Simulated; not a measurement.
# Bands by layer and vacuum level of bilayer T-GeI2, part 3 of 3

How far below the vacuum do the levels of bilayer T-GeI2 lie, and where along the normal do they sit?

DFT, PBEsol, plane-wave PAW, default files, scalar-relativistic (the session's first sound run).

So far, gap on the k-mesh (eV): step 2 (layer-resolved bands, DOS and potential, PBEsol) 1.95; step 3 (PBEsol spin-orbit, band structure, with spin orbit) 1.82.

## (4) Other settings: scf.algorithm = "direct_min"

This step: DFT, PBEsol, plane-wave PAW, default files, scalar-relativistic; changed: scf.algorithm = "direct_min".

Some settings are changed to see whether the read-outs move.

input.yaml

```yaml
crystal:
  lattice:
    - [4.1300000002, 0.0, 0.0]
    - [-2.0650000001, 3.5766849178, 0.0]
    - [0.0, 0.0, 25.185]
  atoms:
    - { symbol: I, position: [0.3333333333, 0.6666666667, 0.7004005681] }
    - { symbol: Ge, position: [0.0, 0.0, 0.6310210217] }
    - { symbol: I, position: [0.6666666667, 0.3333333333, 0.5616307524] }
    - { symbol: I, position: [0.3333333333, 0.6666666667, 0.4383692476] }
    - { symbol: Ge, position: [0.0, 0.0, 0.3689789783] }
    - { symbol: I, position: [0.6666666667, 0.3333333333, 0.2995994319] }
kpoints:
  mp_grid: { grid: [6, 6, 1] }
scf:
  occupations: { method: fermi_dirac, width: 0.02 }
  n_extra_bands: 12
  algorithm: direct_min
hamiltonian:
  xc: pbesol
  pseudopotentials: { kind: paw }
output:
  forces: true
  write_potential: true
  volumetric_format: []
  dos:
    projected: true
    de: 0.05
    e_range: [-30, 12]
    method: { smearing: { sigma: 0.12, scheme: gaussian } }
```

Started as:

```bash
$ dft run input.yaml --threads 2 --pin off --max-ram 6144MiB --backend cpu --events-out ev --progress --plain --runs-dir out
```

Numbers of over 12 decimals in the logs are rounded to 6 here.

Log:

```text
[...]
Crystal: 6 atoms, lattice volume = 372.025 Å³
Basis set: ecut = 420 eV, 7189 PW (Γ), exchange–correlation on 60×60×360 points (8 copies of the dense FFT grid, shifted against one another)
Bands: 60, of which v1, the nominal top of the filled ones, is band 48 counted from 1 (47 counted from 0)
Symmetry: 12 space group operations
[...]
k-points: 7 of 36
[...]
SCF iter   1: F=—  HF=-38238.076426 eV  |F-HF|=—  |Δ(HF+E_count)|=         —  Δρ=1.53e-3  dr2=2.08e-2  ethr=1.77e-3  ⟨swp⟩=15.1  Hψ=1840  notcnv=0
[...]
SCF iter   7: F=-38238.075798 eV  HF=-38238.075798 eV  |F-HF|=2.37e-8  |Δ(HF+E_count)|=   1.15e-8  Δρ=1.34e-6  dr2=2.12e-8  ethr=1.55e-10  ⟨swp⟩=3.1  Hψ=975  notcnv=0  defer=1
SCF 1 converged in 7 iterations: F = -38238.075798 eV  dr2 = 2.12e-8
  Residual-converged pass: ⟨swp⟩=7.4  Hψ=2060  notcnv=0  max |occ|·‖R‖ = 9.6e-9 eV (tolerance 1.0e-8 eV)  dr2=2.25e-8  dr2_onsite=4.49e-9  max |Δocc| = 0.0e0
[...]
SCF converged after 7 iterations
Stability not checked: this state was not tested for a lower state beside it, because a direct minimisation reached the state, and no test of it is asked (direct_minimisation; see scf.lower_state_search)
Free energy (F): -38238.075798 eV
[...]
Internal energy: -38238.075798 eV  (E = F + TS)
E sigma→0 (E₀):  -38238.075798 eV
Fermi energy:    1.947110 eV
[...]
--- Forces (eV/Å), atoms counted from 1 ---
  atom   1  I      0.00000000    -0.00000000     0.05978374
  atom   2  Ge     0.00000000     0.00000000     0.03230999
  atom   3  I      0.00000000     0.00000000     0.03693080
  atom   4  I      0.00000000    -0.00000000    -0.03693080
  atom   5  Ge    -0.00000000    -0.00000000    -0.03230999
  atom   6  I      0.00000000     0.00000000    -0.05978374
  max |Σ_I F_I| component: 1.39e-17 eV/Å
--- Band table (eV; the first three rows and the last of 7) ---
  k-point 0: bands = [... 44 lower, -0.0301, -0.0301, 0.0654, 0.8574, 2.9024, 3.0750, 3.4754, 3.4754, ... 8 higher]
  k-point 1: bands = [... 44 lower, -0.1215, 0.0424, 0.7487, 0.9559, 3.2475, 3.5693, 3.7996, 3.9588, ... 8 higher]
  k-point 2: bands = [... 44 lower, -0.3672, -0.1363, 0.0110, 0.3546, 3.5437, 3.8950, 4.1516, 4.2438, ... 8 higher]
  k-point 6: bands = [... 44 lower, -0.5447, -0.5447, 0.1370, 0.6304, 4.0214, 4.0214, 4.6759, 4.7448, ... 8 higher]
```

Elapsed: 18 s, on 2 threads of Arm Neoverse V2, shared host; peak memory 0.84 GiB.

This step gave:

| Property | Result |
| --- | --- |
| free energy | -38238.0758 eV |
| Fermi energy | 1.947 eV |
| gap on the k-mesh | 1.946 eV |
| ionisation potential, upper face | 5.556 eV |
| upper vacuum level less the lowest empty level (Kohn–Sham affinity) | 3.609 eV |
| ionisation potential, lower face | 5.556 eV |

The DOS has structure finer than the step of the table below, so its rows give means over 1 eV, whole bins alone (the curve runs from -26.2 to 6.32 eV). Peaks (eV: height): total -24.3: 88.5, -12.1: 14.0; I 5p -3.2: 5.62, -1.9: 8.69, -1.5: 9.20, -0.6: 4.32; I 5s -12.1: 13.1; Ge 4s -7.8: 5.31, -7.4: 2.77, -0.6: 1.09; Ge 4p -12.3: 0.939, -3.2: 1.86, 3.0: 6.07.

The DOS by E, zero at the valence-band maximum; means over each step; values in states/eV/cell:

| E (eV) | total | I 5p | I 5s | Ge 4s | Ge 4p | Ge 3d |
| --- | --- | --- | --- | --- | --- | --- |
| -25 | 0.285 | 5.1e-5 | 2.8e-5 | 0 | 0 | 0.285 |
| -24 | 19.7 | 0.00326 | 0.00167 | 5.6e-6 | 1.5e-4 | 19.7 |
| -23 | 0 | 0 | 0 | 0 | 0 | 0 |
| -22 | 0 | 0 | 0 | 0 | 0 | 0 |
| -21 | 0 | 0 | 0 | 0 | 0 | 0 |
| -20 | 0 | 0 | 0 | 0 | 0 | 0 |
| -19 | 0 | 0 | 0 | 0 | 0 | 0 |
| -18 | 0 | 0 | 0 | 0 | 0 | 0 |
| -17 | 0 | 0 | 0 | 0 | 0 | 0 |
| -16 | 0 | 0 | 0 | 0 | 0 | 0 |
| -15 | 0 | 0 | 0 | 0 | 0 | 0 |
| -14 | 0.00175 | 1.9e-5 | 0.00143 | 3.0e-4 | 6.6e-6 | 0 |
| -13 | 2.06 | 0.0450 | 1.68 | 0.210 | 0.129 | 0 |
| -12 | 5.94 | 0.0292 | 5.44 | 0.0729 | 0.389 | 0.00168 |
| -11 | 0 | 0 | 0 | 0 | 0 | 0 |
| -10 | 0 | 0 | 0 | 0 | 0 | 0 |
| -9 | 0 | 0 | 0 | 0 | 0 | 0 |
| -8 | 2.14 | 0.490 | 0.0933 | 1.55 | 2.4e-4 | 0 |
| -7 | 1.86 | 0.423 | 0.256 | 1.17 | 4.4e-4 | 0 |
| -6 | 1.2e-4 | 2.8e-5 | 2.4e-5 | 6.5e-5 | 0 | 0 |
| -5 | 0.168 | 0.109 | 0.00215 | 1.8e-4 | 0.0554 | 0 |
| -4 | 3.59 | 2.42 | 0.0561 | 0.0131 | 1.08 | 2.3e-4 |
| -3 | 5.44 | 3.94 | 0.0795 | 0.0490 | 1.34 | 3.6e-4 |
| -2 | 7.08 | 6.17 | 0.0481 | 0.0782 | 0.733 | 0.00149 |
| -1 | 5.68 | 5.08 | 0.0128 | 0.396 | 0.124 | 0.00122 |
| 0 | 2.04 | 1.57 | 0.00337 | 0.415 | 0.0307 | 0 |
| 1 | 0 | 0 | 0 | 0 | 0 | 0 |
| 2 | 0.672 | 0.106 | 0.0427 | 8.3e-4 | 0.489 | 0 |
| 3 | 7.66 | 2.07 | 0.185 | 0.00642 | 4.84 | 0 |
| 4 | 3.77 | 1.22 | 0.0730 | 0.00229 | 2.08 | 0 |
| 5 | 2.45 | 0.0412 | 0.00125 | 0.00177 | 0.0306 | 0 |

Simulated valence spectra by photon energy, shown to 13 eV, since a deeper line would dwarf them at some energies; the 100 % can be that line's tail at the edge; this run's widths, added to any smearing of the DOS itself: Gaussian 0.35 eV, Lorentzian 0.1 eV plus 0.03 an eV of depth. Intensity against binding energy, zero at the valence-band maximum; values in % of the maximum within 13 eV:

| binding energy (eV) | 21.2 eV | 40.8 eV | 1486.7 eV | 5950 eV | 9251.7 eV |
| --- | --- | --- | --- | --- | --- |
| -1.0 | 1.11 | 1.21 | 1.42 | 0.932 | 0.762 |
| -0.5 | 2.54 | 2.74 | 3.10 | 2.14 | 1.75 |
| 0.0 | 24.0 | 26.0 | 29.2 | 21.1 | 17.3 |
| 0.5 | 47.0 | 50.6 | 55.7 | 40.1 | 32.9 |
| 1.0 | 69.0 | 70.6 | 71.3 | 50.4 | 40.6 |
| 1.5 | 99.3 | 99.0 | 98.8 | 69.2 | 55.4 |
| 2.0 | 92.2 | 94.5 | 91.7 | 63.1 | 50.5 |
| 2.5 | 62.8 | 62.7 | 63.7 | 42.7 | 34.0 |
| 3.0 | 62.1 | 61.0 | 64.2 | 42.7 | 34.1 |
| 3.5 | 52.2 | 50.4 | 54.2 | 35.7 | 28.4 |
| 4.0 | 37.8 | 36.5 | 39.5 | 25.7 | 20.4 |
| 4.5 | 19.0 | 18.2 | 20.2 | 13.1 | 10.4 |
| 5.0 | 3.54 | 3.66 | 4.44 | 2.91 | 2.38 |
| 5.5 | 1.56 | 1.87 | 2.66 | 1.80 | 1.54 |
| 6.0 | 1.19 | 1.74 | 2.90 | 2.09 | 1.84 |
| 6.5 | 1.77 | 3.31 | 6.25 | 4.91 | 4.41 |
| 7.0 | 6.00 | 12.6 | 24.8 | 20.3 | 18.3 |
| 7.5 | 10.1 | 22.2 | 43.0 | 34.8 | 31.1 |
| 8.0 | 6.17 | 13.6 | 25.8 | 20.6 | 18.3 |
| 8.5 | 1.19 | 2.64 | 5.35 | 4.15 | 3.74 |
| 9.0 | 0.535 | 1.29 | 2.95 | 2.25 | 2.08 |
| 9.5 | 0.343 | 0.995 | 2.62 | 2.04 | 1.93 |
| 10.0 | 0.252 | 0.978 | 2.97 | 2.43 | 2.35 |
| 10.5 | 0.199 | 1.19 | 4.12 | 3.59 | 3.53 |
| 11.0 | 0.163 | 1.90 | 7.37 | 6.86 | 6.80 |
| 11.5 | - | 5.18 | 21.8 | 21.4 | 21.3 |
| 12.0 | - | 20.0 | 86.2 | 86.3 | 86.4 |
| 12.5 | - | 18.1 | 76.1 | 75.5 | 75.4 |

Maxima picked by a test of local sharpness, so broad peaks and shoulders can be missing; peaks within 0.45 eV of a curve's cut are left out. Valence peaks, by row:

| photon energy (eV) | binding energy (eV) | height (% of the maximum within 13 eV) | main shell | its share (%) |
| --- | --- | --- | --- | --- |
| 21.2 | 7.659 | 10.52 | I 5p | 99.34 |
| 21.2 | 3.159 | 64.64 | I 5p | 88.7 |
| 21.2 | 1.559 | 100 | I 5p | 97.93 |
| 40.8 | 24.26 | 155.3 | Ge 3d | 99.95 |
| 40.8 | 12.21 | 23.25 | I 5s | 86.15 |
| 40.8 | 7.659 | 23.18 | Ge 4s | 51.1 |
| 40.8 | 3.159 | 63.16 | I 5p | 89.49 |
| 40.8 | 1.809 | 100 | I 5p | 96.39 |
| 40.8 | 1.609 | 99.74 | I 5p | 97.21 |
| 1487 | 24.26 | 468.8 | Ge 3d | 99.97 |
| 1487 | 12.21 | 100 | I 5s | 94.48 |
| 1487 | 7.609 | 44.4 | Ge 4s | 67.06 |
| 1487 | 3.159 | 66.79 | I 5p | 82.78 |
| 1487 | 1.559 | 99.49 | I 5p | 94.79 |
| 5950 | 24.26 | 35.77 | Ge 3d | 99.63 |
| 5950 | 12.21 | 100 | I 5s | 97.32 |
| 5950 | 7.609 | 35.78 | Ge 4s | 68 |
| 5950 | 3.159 | 44.37 | I 5p | 87.92 |
| 5950 | 1.559 | 69.51 | I 5p | 95.71 |
| 9252 | 24.26 | 14.32 | Ge 3d | 99.14 |
| 9252 | 12.21 | 100 | I 5s | 97.9 |
| 9252 | 7.609 | 31.95 | Ge 4s | 68.62 |
| 9252 | 3.159 | 35.34 | I 5p | 88.17 |
| 9252 | 1.559 | 55.63 | I 5p | 95.49 |

Spectra as before, but with a recipe of its own (widths, and in some runs the light), which changes peak heights and what is resolved: Gaussian 0.35 eV, Lorentzian 0.1 eV plus 0.03 times the binding energy, unpolarised light, analyser at 54.7°, emission 0° from the normal, Fermi edge at 300 K; some photon energies differ too.

Side by side:

| quantity | this run | base run | difference |
| --- | --- | --- | --- |
| ionisation potential, upper face (eV) | 5.5555 | 5.5554 | 1.0e-4 |
| upper vacuum level less the lowest empty level (Kohn–Sham affinity) (eV) | 3.609 | 3.6089 | 1.0e-4 |
| gap on the k-mesh (eV) | 1.9465 | 1.9465 | -3.7e-5 |

The ionisation potential, upper vacuum level less the lowest empty level (Kohn–Sham affinity) and gap on the k-mesh move by 0.00 eV at most against the base run, and the converged energy is the same to the last digits.

## (5) What came out

```json
{
  "ionisation potential": "5.56 eV",
  "electron affinity (Kohn–Sham)": "3.61 eV"
}
```

In words: The valence top of bilayer T-GeI2 lies 5.56 eV below the vacuum and the lowest empty level 3.61 eV without spin–orbit coupling (5.45 and 3.63 eV with it). The gap on the path is indirect, from a point between K and Γ to Γ; with spin–orbit coupling it is indirect, from a point between K and Γ to Γ, 1.81 eV. At 21.2 eV the valence spectrum has its highest listed peaks within 10.7 eV at 0.6 eV (I 5p), 1.1 eV (I 5p), 1.5 eV (I 5p), 1.9 eV (I 5p) and 3.2 eV (I 5p). At 1486.7 eV the valence spectrum has its highest listed peaks within 13 eV at 0.6 eV (I 5p), 1.5 eV (I 5p), 1.9 eV (I 5p), 3.2 eV (I 5p) and 12.2 eV (I 5s), and the deeper Ge 3d line at 24.3 eV is higher still (without the spin–orbit splitting that a measurement shows). The shell named is the one with most of the intensity, cross sections included, not always the one with most states there. In the main run, from 1486.7 eV towards hard X-rays the I 5s share grows by 27 points, as its cross section falls more slowly with photon energy than those of the shells it gains on. With spin-orbit coupling on, the ionisation potential moves from 5.56 to 5.45 eV. The in-plane lattice is the parent's, not this functional's own, and band edges are sensitive to such strain. Semilocal functionals put filled localised shells such as Ge 3d too near the top of the filled states. The affinity uses the Kohn–Sham gap, which is too small, so the true affinity is lower and the true ionisation potential usually higher.

[Logs are printed without paths, hosts, clocks, repeated set-up lines and the standing remarks that a program may print on its own settings, such as how far it seeks lower states.]

[Hosts, paths, dates, database ids (printed as entryN), source tags and the programs' standing remarks are cut or masked in the printed files.]

[Maps of the electrostatic potential energy from the program leave out the sawtooth potential of an applied field or a dipole correction, so their vacuum need not be flat; work functions include it.]
